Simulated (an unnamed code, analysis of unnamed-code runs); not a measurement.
# Substitutional P in diamond: charge-transition level, PBE, part 2 of 2

Aim: the charge-transition level of substitutional P in diamond, to be set beside the measurement. Set-up: PBE, 64-site cell, PBE lattice, 420 eV, k: the single point 1/4 1/4 1/4 then 2x2x2 shifted 0.5 0.5 0.5. The model is a cell of 64 host atoms with 1 C taken out and 1 P put in. The level is the Fermi energy at which two charge states have equal formation energy, after a correction for the images of the charge. A local or semilocal functional is the cheapest first rung.

unnamed code; PBE, 64-site cell, PBE lattice, 420 eV, k: the single point 1/4 1/4 1/4 then 2x2x2 shifted 0.5 0.5 0.5.

So far: Starting point; Relaxation, charge +1.

**3. Single point, charge +1**

The relaxed structure is kept, and the final numbers are taken at the final level and k-points.

This step: plane-wave PAW DFT, PBE; single point of a defect supercell.

Contents of point0/input.yaml:

```yaml
crystal:
  lattice:
    - [7.14316351, 0.0, 0.0]
    - [0.0, 7.14316351, 0.0]
    - [0.0, 0.0, 7.14316351]
  atoms:
    - { symbol: C, position: [-0.002218723, -0.002146236, 0.250294862] }
    - { symbol: C, position: [-0.002225008, 0.249515555, -0.001374274] }
[... 1 atom line left out ...]
    - { symbol: C, position: [0.237080295, 0.237161648, 0.237950528] }
[... 1 atom line left out ...]
    - { symbol: C, position: [0.12083497, 0.374458189, 0.121691462] }
    - { symbol: C, position: [0.374376756, 0.120911491, 0.121690482] }
    - { symbol: P, position: [0.374656301, 0.374758021, 0.37552008] }
[... 12 atom lines left out ...]
    - { symbol: C, position: [0.120959511, 0.628991847, 0.376183521] }
[... 1 atom line left out ...]
    - { symbol: C, position: [0.375320892, 0.62898315, 0.121814864] }
[... 3 atom lines left out ...]
    - { symbol: C, position: [0.23761213, 0.512118031, 0.512905014] }
[... 9 atom lines left out ...]
    - { symbol: C, position: [0.62890645, 0.12103745, 0.376177547] }
    - { symbol: C, position: [0.628914165, 0.375393503, 0.121810359] }
[... 3 atom lines left out ...]
    - { symbol: C, position: [0.512035039, 0.237701254, 0.512893734] }
[... 6 atom lines left out ...]
    - { symbol: C, position: [0.512045115, 0.512102884, 0.238475347] }
[... 3 atom lines left out ...]
    - { symbol: C, position: [0.628944248, 0.629014087, 0.375697463] }
[... 10 atom lines left out ...]
    - { symbol: C, position: [0.874941348, 0.875012615, 0.875793295] }
  host:
    repeats: [2, 2, 2]
    atoms:
      - { symbol: C, position: [0.0, 0.0, 0.5] }
      - { symbol: C, position: [0.0, 0.5, 0.0] }
      # ... 6 more atoms of the perfect host
total_charge: 1
basis:
  ecutwfc: 420
  xc_grid: 2
hamiltonian:
  xc: pbe
kpoints:
  mp_grid: { grid: [2, 2, 2], shift: [0.5, 0.5, 0.5] }
scf:
  occupations: { method: fermi_dirac, width: 0.01 }
  max_iter: 120
output:
  forces: true
  charged_corrections:
    epsilon: 5.85
    static_epsilon: 5.85
    defect_position: [0.375, 0.375, 0.375]
  eigenvalues: true
checkpoint:
  read: "../relax0.run"
  write: "../point0.run"
  compress: false
  write_wavefunctions: true
  write_every: 100000
```

Started as:

```bash
$ dft run input.yaml --threads 2 --pin off --max-ram 3768MiB --backend cpu --events-out ev --progress --plain --runs-dir out
```

Numbers of over 12 decimals in the logs are rounded to 6 here.

The program printed:

```text
[...]
Warning: at least one further symmetry operation maps every atom of the structure, as the run holds it, onto an atom to within 2.46e-5 (fractional), and is not used: no operation is sought that the atoms, as the run holds them, miss by more than 2.00e-5, [...]
[...]
Crystal: 64 atoms, lattice volume = 364.478 Å³
Basis set: ecut = 420 eV, 7123 PW (Γ), exchange–correlation on 96×96×96 points (8 copies of the dense FFT grid, shifted against one another)
Bands: 192, of which v1, the nominal top of the filled ones, is band 128 counted from 1 (127 counted from 0)
Symmetry: 1 space group operations
[...]
k-points: 4 of 8 (time reversal used)
[...]
iter 1 solved again at ethr=7.41e-6 eV; its pass at ethr=3.10e-3 eV (dr2=1.90e-2 eV) is discarded
[...]
atom   2  C      0.05371409     0.10037126     0.05464895
  [... 1 atom left out ...]
  atom   4  C      0.12165775     0.12114037     0.11819373
  [... 1 atom left out ...]
  atom   6  C     -0.06640166    -0.03305160    -0.06618673
  atom   7  C     -0.03227044    -0.06655328    -0.06638001
  atom   8  P     -0.03656574    -0.04281917    -0.03677213
  [... 14 atoms left out ...]
  atom  23  C     -0.06903475    -0.06254568    -0.04529998
  [... 3 atoms left out ...]
  atom  27  C     -0.00127343     0.05827789     0.05647792
  [... 9 atoms left out ...]
  atom  37  C     -0.06144992    -0.04521812    -0.07051546
  atom  38  C     -0.06205612    -0.07062412    -0.04554264
  [... 3 atoms left out ...]
  atom  42  C      0.05714039    -0.00239593     0.05695971
  [... 6 atoms left out ...]
  atom  49  C      0.05832751     0.06214253    -0.00312318
  [... 15 atoms left out ...]
  max |Σ_I F_I| component: 1.62e-5 eV/Å
--- Charged-cell corrections in eV (Makov–Payne, q = +1.000 e, ε = 5.850) ---
[...]
E_corr1          = +0.488855  (monopole, q²α_M/2εL)
[...]
--- Band table (eV) ---
[...]
[... further k-points left out ...]
[key lines of the parts left out:]
SCF converged after 6 iterations
Free energy (F): -16567.468274 eV
Fermi energy:    15.440855 eV
```

The job ended after 15 s (2 threads of Intel Xeon Platinum 8375C at 2.90GHz (Ice Lake), shared host; peak memory 1.1 GiB).

This step gave:

- free energy: -16567.4683 eV

The other runs of this kind differ in structure, charge or spin alone:

```csv
run,outcome,energy less the first (eV),moment (μB),time
"single point, charge +1",converged,0.0000,0.00,15 s
"single point, charge 0",converged,17.9207,1.00,37 s
```

**4. Charge-transition levels**

A charged cell feels its images and has its own zero of potential; this step corrects both and places the level between the host's band edges.

This step: place-levels on PBE runs: charge-transition levels with image-charge correction and potential alignment at the atomic sites.

Contents of levels.yaml:

```yaml
host:
  run: host.point.run
states: [point0.run, point1.run]
geometry_from:
  point0.run: relax0.run
  point1.run: relax1.run
  host.point.run: host.relax.run
```

Started as:

```bash
$ dft place-levels levels.yaml -- --threads 2 --pin off --max-ram 3768MiB
```

The program printed:

```text
(+1/0) 3.902 eV above the valence edge, 0.176 eV under the conduction edge
  edges by pbe, gap 4.078 eV; the host is sampled to repeats of 20.20 Å
  the defect's cells are sampled to repeats of 20.20 Å, like sampling
  charge +1: -16566.7413 eV with its correction of +0.727 eV, at epsilon 5.85, aligned at sites: +0.2381 eV, mean over 35 atomic sites at or beyond 3.57 Å from the host's site at [0.3751, 0.3751, 0.3751] by the defect at [0.3750, 0.3750, 0.3750], with [...]
  charge 0: +0.000 eV for its dipole among its images, +0.000 omitted
  of states[0] (point0.run): how wide its charge is, is not read beside other atoms or cores, and a band state would take no correction. [...]
```

Wall time 0.14 s (2 threads).

Read from the output:

| Property | Result |
| --- | --- |
| gap | 4.078 eV |

**5. Summary of results**

```
static dielectric constant used                   : 5.8
band gap of the host                              : 4.08 eV
(plus 1/0) level below the conduction-band bottom : 0.18 eV
time of the whole chain                           : 2.5 min on 2 threads
```

(+1/0) level below the conduction-band bottom: computed 0.18 eV, measured 0.6 eV and 0.62 eV; 0.42 eV shallower than the nearest measurement. The level is counted in a gap of 4.08 eV, and the correction is screened by a dielectric constant of 5.8 from a linear-response run on the host (PBE). The bound state has a long tail, so in cells of 64 to 216 sites the impurity band still disperses by tenths of an eV and the level moves with cell and k-points. Levels hang on the band edges, which semilocal functionals place too close together. Limits: the periodic copies of the defect are only 7.1 Å apart.

[Logs are printed without paths, hosts, clocks, repeated set-up lines and the standing remarks that a program may print on its own settings, such as how far it seeks lower states.]

[Hosts, paths, dates, database ids (printed as entryN), source tags and the programs' standing remarks are cut or masked in the printed files.]

[For some hosts the program warned that the k-mesh of the response run may be too coarse for force constants and the static dielectric constant; such warnings are not shown here.]
